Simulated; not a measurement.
# B2O3 (P3_121): band gap by G0W0 on LDA

Wanted: the gap of B2O3 (P3_121) with a many-body correction, and the time that it takes.

Program: an electronic-structure code. Level of theory: LDA, then G0W0 on it, plane waves, PAW. Results are calculated unless marked as measured.

## Step 1: Starting point

The structure is trigonal, space group P3_121 (No. 152). The conventional cell has a = 4.336 Å, b = 4.336 Å, c = 8.340 Å, α = 90.00°, β = 90.00°, γ = 120.00°. Nearest to B lie 3 O at 1.36 to 1.38 Å. Nearest to O lie 2 B at 1.37 to 1.38 Å. O has 2 B at 1.36 Å nearest. Farther neighbours and most contacts between anions are not listed.

The cell and positions come from the Crystallography Open Database and are kept as given unless a step says otherwise.

The logs state that the PAW files were generated under PBE.

## Step 2: Bands along the symmetry lines

Levels along a band path and on the mesh show where this functional puts the band edges.

This step: DFT, LDA, plane waves, PAW; PAW set soft_1.

Input file input.yaml:

```yaml
crystal:
  lattice:
    - [4.3358, 0.0, 0.0]
    - [-2.1679, 3.7549129457, 0.0]
    - [0.0, 0.0, 8.3397]
  atoms:
    - { symbol: B, position: [0.3954, 0.2299, 0.2244] }
    - { symbol: B, position: [0.7701, 0.1655, 0.5577333333] }
    - { symbol: B, position: [0.8345, 0.6046, 0.8910666667] }
    - { symbol: B, position: [0.2299, 0.3954, 0.7756] }
    - { symbol: B, position: [0.1655, 0.7701, 0.4422666667] }
    - { symbol: B, position: [0.6046, 0.8345, 0.1089333333] }
    - { symbol: O, position: [0.6009, 0.1477, 0.1282] }
    - { symbol: O, position: [0.8523, 0.4532, 0.4615333333] }
    - { symbol: O, position: [0.5468, 0.3991, 0.7948666667] }
    - { symbol: O, position: [0.1477, 0.6009, 0.8718] }
    - { symbol: O, position: [0.4532, 0.8523, 0.5384666667] }
    - { symbol: O, position: [0.3991, 0.5468, 0.2051333333] }
    - { symbol: O, position: [0.1607, 0.0, 0.3333333333] }
    - { symbol: O, position: [0.0, 0.1607, 0.6666666667] }
    - { symbol: O, position: [0.8393, 0.8393, 0.0] }
kpoints:
  mp_grid: { grid: [6, 6, 4] }
  band_path:
    path:
      - [[0.0, 0.0, 0.0], [0.5, 0.0, 0.0], [0.33333333, 0.33333333, 0.0], [0.0, 0.0, 0.0], [0.0, 0.0, 0.5], [0.5, 0.0, 0.5], [0.33333333, 0.33333333, 0.5], [0.0, 0.0, 0.5]]
      - [[0.5, 0.0, 0.5], [0.5, 0.0, 0.0]]
      - [[0.33333333, 0.33333333, 0.5], [0.33333333, 0.33333333, 0.0]]
    npoints: 10
hamiltonian:
  xc: lda
  pseudopotentials: { kind: paw, paw: { folder: soft_1 }, xc_functional: pbe }
scf:
  occupations: { method: fermi_dirac, width: 0.02 }
  n_extra_bands: 9
output:
  eigenvalues: true
  write_density: true
  write_potential: true
  elf: true
  volumetric_format: npy
```

Command:

```sh
> dft run input.yaml --threads 3 --pin off --max-ram 92160MiB --backend cuda --events-out ev --progress --plain --runs-dir out --devices 1 --max-vram 13GiB
```

Numbers of over 12 decimals in the logs are rounded to 6 here.

Log:

```text
scf.n_extra_bands = 9 over 36 filled bands (N_el = 72.0): the run solves 45 bands
GPUs: using 1 of 1 available (devices: 1).
Engine: dft, x86_64-unknown-linux-gnu
Pseudopotentials: kind: paw
Pseudopotential: B, paw, valence charge 3, recommended cutoff 420 eV (normal), soft_1/B.paw
Pseudopotential: O, paw, valence charge 6, recommended cutoff 420 eV (normal), soft_1/O.paw
Functional definition: SPW92
  exchange = slater_x
  correlation = pw_c
device memory: the entry about to start is reckoned to put 2.3 GiB on a device that reports 50.2 GiB free (of which the cap on the GPU budget leaves the run 13.0 GiB)
GPU FFT provider: cuFFT
GPU libraries: cuBLAS 13.8.2, cuFFT 12.4.0, cuSOLVER 12.3.4
Crystal: 15 atoms, lattice volume = 135.775 Å³
Basis set: ecut = 420 eV, 2685 PW (Γ)
Bands: 45, of which v1, the nominal top of the filled ones, is band 36 counted from 1 (35 counted from 0)
Symmetry: 6 space group operations
Space group: P3121 (ITA 152), of the structure as read, at distance tolerance 5.1e-5 Å
k-points: 24 of 144 (time reversal used)
Non-local potential: B, projectors of the file, l = 0: 2, l = 1: 2, l = 2: 1
Non-local potential: O, projectors of the file, l = 0: 2, l = 1: 2, l = 2: 1
PAW form: soft (Blöchl's): semilocal exchange-correlation on the pseudo side does not see the compensation charge
PAW frozen core: B, regenerated for the run's functional, and the local potential with it (the file was generated under x = pbe(κ = 0.804, μ = 0.219515), c = pbe(β = 0.066725))
PAW frozen core: O, regenerated for the run's functional, and the local potential with it (the file was generated under x = pbe(κ = 0.804, μ = 0.219515), c = pbe(β = 0.066725))
PAW one-centre angular grid: B, 110 points (default); XC on 64 Gauss nodes
PAW one-centre angular grid: O, 110 points (default); XC on 64 Gauss nodes
Initial density: superposition of atomic densities (chi_scale 0.1, normalization cell, long waves kept (reshape's long-wave potential 0.01 eV rms))
Initial wavefunctions: pseudopotential atomic-orbital guess
GPU buffer pool allocated for 54000 grid points (all kernels)
GPU transforms: local potential and band sums: pruned to the plane-wave sphere, on 30×30×60
Functional: x = slater, c = lda
SCF iter   1: F=—  HF=-5915.667498 eV  |F-HF|=—  |Δ(HF+E_count)|=         —  Δρ=1.29e-1  dr2=1.81e1  ethr=3.10e-3  ⟨swp⟩=9.2  Hψ=5295  notcnv=0
preconditioner: auto → Resta (q_TF=auto, 2.455 Å⁻¹)  ε∞=3.5  [insulator: Δε(μ)=7.498 eV  Ē_g=17.106 eV  σ=0.020 eV  W_gap=1.00  n_scr=36 (ndim 8)  ℏωp=27.0 eV  f_vac=0.000  D(μ)=0.00/eV (n_scr^D=0)  ε∞_Penn≈3.5]
SCF iter   2: F=—  HF=-5910.603332 eV  |F-HF|=—  |Δ(HF+E_count)|=    5.06e0  Δρ=4.81e-2  dr2=1.87e0  ethr=3.10e-3  ⟨swp⟩=3.0  Hψ=2403  notcnv=0  defer=72
SCF iter   3: F=—  HF=-5910.040717 eV  |F-HF|=—  |Δ(HF+E_count)|=   5.63e-1  Δρ=2.03e-2  dr2=4.33e-1  ethr=2.60e-3  ⟨swp⟩=2.6  Hψ=1177  notcnv=0  defer=72
SCF iter   4: F=—  HF=-5909.899179 eV  |F-HF|=—  |Δ(HF+E_count)|=   1.42e-1  Δρ=3.23e-3  dr2=6.69e-3  ethr=6.01e-4  ⟨swp⟩=3.0  Hψ=2162  notcnv=0  defer=72
SCF iter   5: F=—  HF=-5909.900954 eV  |F-HF|=—  |Δ(HF+E_count)|=   1.77e-3  Δρ=9.56e-4  dr2=9.40e-4  ethr=9.29e-6  ⟨swp⟩=2.5  Hψ=2015  notcnv=0  defer=72
SCF iter   6: F=—  HF=-5909.900828 eV  |F-HF|=—  |Δ(HF+E_count)|=   1.25e-4  Δρ=3.64e-4  dr2=1.24e-4  ethr=1.31e-6  ⟨swp⟩=2.0  Hψ=1765  notcnv=0  defer=72
SCF iter   7: F=—  HF=-5909.900676 eV  |F-HF|=—  |Δ(HF+E_count)|=   1.53e-4  Δρ=6.37e-5  dr2=3.33e-6  ethr=1.72e-7  ⟨swp⟩=2.0  Hψ=1842  notcnv=0  defer=72
SCF iter   8: F=—  HF=-5909.900772 eV  |F-HF|=—  |Δ(HF+E_count)|=   9.64e-5  Δρ=1.09e-5  dr2=1.45e-7  ethr=4.63e-9  ⟨swp⟩=2.0  Hψ=1653  notcnv=0  defer=72
SCF iter   9: F=-5909.900772 eV  HF=-5909.900772 eV  |F-HF|=4.13e-9  |Δ(HF+E_count)|=   3.49e-8  Δρ=2.71e-6  dr2=7.08e-9  ethr=1.39e-10  ⟨swp⟩=12.5  Hψ=4092  notcnv=0
SCF 1 converged in 9 iterations: F = -5909.900772 eV  dr2 = 7.08e-9
  greatest PAW one-centre occupation: 0.857 electrons in one spin orbital (limit 2), on the O atom at site 12 (counted from 0), in its partial waves of l = 0
device memory: the entry about to start is reckoned to put 2.6 GiB on a device that reports 49.6 GiB free (of which the cap on the GPU budget leaves the run 13.0 GiB)
NSCF: frozen V_eff on 93 k-points
SCF converged after 9 iterations
Free energy (F): -5909.900772 eV
Harris-Foulkes:  -5909.900772 eV  (|F-HF|=4.13e-9)
Internal energy: -5909.900772 eV  (E = F + TS)
E sigma→0 (E₀):  -5909.900772 eV
Fermi energy:    5.537651 eV
--- Per-component energies (eV) ---
  E_band       = -335.451105
  E_kinetic    = 1818.282186
  E_local      = -4042.353596  (includes V_loc(G=0)·N_el)
  E_nonlocal   = 548.763512
  E_hartree    = 1402.793021
  E_xc         = -819.795716
  E_vxc        = -1033.232971  (∫ρ·V_xc dr)
  E_paw        = -1810.374741  (= ΣΔE_a)
  E_vpaw       = -432.508757  (= ΣTr[D̂ρ^β])
  E_aug_tail   = 0.007437  (compensation charges beyond the density's cutoff)
  E_ewald      = -3008.370174
  E_core_change = 1.147299  (= ΣΔE_core)
  E_smearing   = -0.000000  (= −TS)
  E_closure    = -0.000000  (closes the sum)
  Σ components = -5909.900772   (vs F -5909.900772, Δ=0.00e0)
--- Band table (eV; the first three rows and the last of 24) ---
  k-point 0: bands = [... 32 lower, 1.9017, 1.9017, 1.9920, 2.0630, 8.7965, 9.0088, 9.0088, 9.6840, ... 5 higher]
  k-point 1: bands = [... 32 lower, 1.7827, 1.9550, 2.0591, 2.0631, 8.7441, 8.7478, 9.3241, 9.9460, ... 5 higher]
  k-point 2: bands = [... 32 lower, 1.8039, 1.8039, 2.1178, 2.1178, 8.6749, 8.6749, 9.4694, 10.6361, ... 5 higher]
  k-point 23: bands = [... 32 lower, 1.9578, 1.9871, 2.2742, 2.2742, 9.3718, 10.3267, 10.3267, 11.4324, ... 5 higher]
```

Wall time 12 s (1 × NVIDIA H100 80GB HBM3 (shared by 6 runs) with 3 threads of AMD EPYC 7R13 (Zen 3), shared host); peak memory 0.93 GiB.

The column dr2 measures how far the density is from self-consistency, as an energy; F and HF (Harris–Foulkes) agree once it is small.

This step gave:

```
filled bands         : 36
gap                  : 6.322 eV
valence top at       : k = (0.233, 0.233, 0.500)
conduction bottom at : k = (0.000, 0.000, 0.450)
least direct gap     : 6.554 eV
```

Over mesh and path the gap is 6.322 eV, from k = (0.233, 0.233, 0.500) to k = (0.000, 0.000, 0.450). The least direct gap found is 6.554 eV, at k = (0.000, 0.000, 0.450). On the 6×6×4 mesh alone the same run gives 6.330 eV, so that mesh misses an edge of LDA: 6.330 − 6.322 = +0.008 eV.

Electronic bands along the path, in eV, zero at the top of the highest nominally filled band:

| point | band 33 | band 34 | band 35 | band 36 | band 37 | band 38 | band 39 | band 40 |
| --- | --- | --- | --- | --- | --- | --- | --- | --- |
| Γ | -0.45 | -0.45 | -0.36 | -0.29 | 6.44 | 6.66 | 6.66 | 7.33 |
| halfway | -0.48 | -0.41 | -0.21 | -0.12 | 6.58 | 7.09 | 7.33 | 8.32 |
| M | -0.20 | -0.19 | -0.14 | -0.05 | 6.74 | 7.80 | 8.25 | 8.72 |
| halfway | -0.31 | -0.17 | -0.15 | -0.04 | 6.94 | 7.62 | 8.42 | 8.61 |
| K | -0.40 | -0.14 | -0.10 | -0.10 | 7.32 | 7.32 | 8.53 | 8.60 |
| halfway | -0.43 | -0.39 | -0.16 | -0.08 | 6.70 | 7.10 | 7.57 | 8.58 |
| Γ | -0.45 | -0.45 | -0.36 | -0.29 | 6.44 | 6.66 | 6.66 | 7.33 |
| halfway | -0.57 | -0.40 | -0.29 | -0.29 | 6.39 | 6.40 | 6.97 | 7.59 |
| A | -0.55 | -0.55 | -0.23 | -0.23 | 6.32 | 6.32 | 7.12 | 8.28 |
| halfway | -0.34 | -0.29 | -0.20 | -0.07 | 6.50 | 6.86 | 7.68 | 8.93 |
| L | -0.21 | -0.13 | -0.08 | -0.06 | 6.69 | 7.84 | 8.46 | 8.55 |
| halfway | -0.32 | -0.20 | -0.09 | -0.04 | 6.85 | 7.79 | 8.31 | 8.74 |
| H | -0.39 | -0.37 | -0.08 | -0.08 | 7.02 | 7.97 | 7.97 | 9.08 |
| halfway | -0.36 | -0.26 | -0.14 | -0.05 | 6.61 | 6.94 | 7.86 | 9.10 |
| A | -0.55 | -0.55 | -0.23 | -0.23 | 6.32 | 6.32 | 7.12 | 8.28 |
| jump to L | -0.21 | -0.13 | -0.08 | -0.06 | 6.69 | 7.84 | 8.46 | 8.55 |
| halfway | -0.20 | -0.17 | -0.08 | -0.08 | 6.72 | 7.82 | 8.33 | 8.67 |
| M | -0.20 | -0.19 | -0.14 | -0.05 | 6.74 | 7.80 | 8.25 | 8.72 |
| jump to H | -0.39 | -0.37 | -0.08 | -0.08 | 7.02 | 7.97 | 7.97 | 9.08 |
| halfway | -0.36 | -0.25 | -0.15 | -0.03 | 7.10 | 7.64 | 8.29 | 8.82 |
| K | -0.40 | -0.14 | -0.10 | -0.10 | 7.32 | 7.32 | 8.53 | 8.60 |

Electrostatic potential energy in the ac plane at fractional y = 0.148, with atoms of B and O within 0.2 Å of it. With pseudopotentials it is smooth inside the atoms' cores, unlike the true potential.

Ten even steps from '0' (-38 eV) to '9' (10 eV), each cell a mean:
```
99999999999999
99999999999999
99999999999999
98899999999999
88889999999999
67889999999997
13799999999962
01699999998830
02799999865420
47999999730024
89999998610026
99999999741147
99999999887788
99999999999999
99867999999999
99534889999999
99633578999999
99851137899999
99840026679999
99863232126999
99987750003899
99999972115899
99999997568999
99999999999999
```
Columns run along a (4.3 Å; values clipped at the 3rd and 97th percentile), rows up along c (8.3 Å). Atoms in or near the plane, at fractional coordinates: B at (0.77, 0.56), O at (0.60, 0.13), O at (0.00, 0.67).

Valence density in the ac plane at fractional y = 0.148, with atoms of B and O within 0.2 Å of it. It is the smooth field of the valence electrons, not physical close to the nuclei.

Ten steps, logarithmic in the rise over the least value, from '0' (0.0 e/Å³) to '9' (7.6 e/Å³), each cell a mean:
```
11000000000011
11000000000001
10001111000000
11112222100001
33222332100012
55322232101245
87531121112368
98531011113579
98521001234578
65310012344567
43100012444444
11000012344432
11111111233321
12333211122211
13555421111100
24676531000000
24677542100000
13456543321000
01344455654200
01233567886310
00112468997420
00011358986421
11000235664211
11000012332111
```
Columns run along a (4.3 Å), rows up along c (8.3 Å). Atoms in or near the plane, at fractional coordinates: B at (0.77, 0.56), O at (0.60, 0.13), O at (0.00, 0.67).

(Continued in part 2 of 2.)

[Paths, hosts, dates, memory and timing lines, banners, echoed tables and standing remarks are left out of the program output.]

[Logs are printed without paths, hosts, clocks, repeated set-up lines and the standing remarks that a program may print on its own settings, such as how far it seeks lower states.]

[Runs of the session that timed out or met a known fault of the program may be left out.]

[Cells called generated may have been cut or substituted from an entry of the Crystallography Open Database or the Materials Project.]

[Hosts, paths, dates, database ids (printed as entryN), source tags and the programs' standing remarks are cut or masked in the printed files.]

[Where an RPA ε∞ is given, it is that of the G0W0 mesh and is not shown converged in it. Names of k-points follow the symmetry that the program found, which can be lower than the space group named. Band edges on a path are those of the sampled points; other points can move an edge, and change direct to indirect where valleys lie close.]

[Hybrid gaps are those of their k-mesh and are not shown converged in it.]
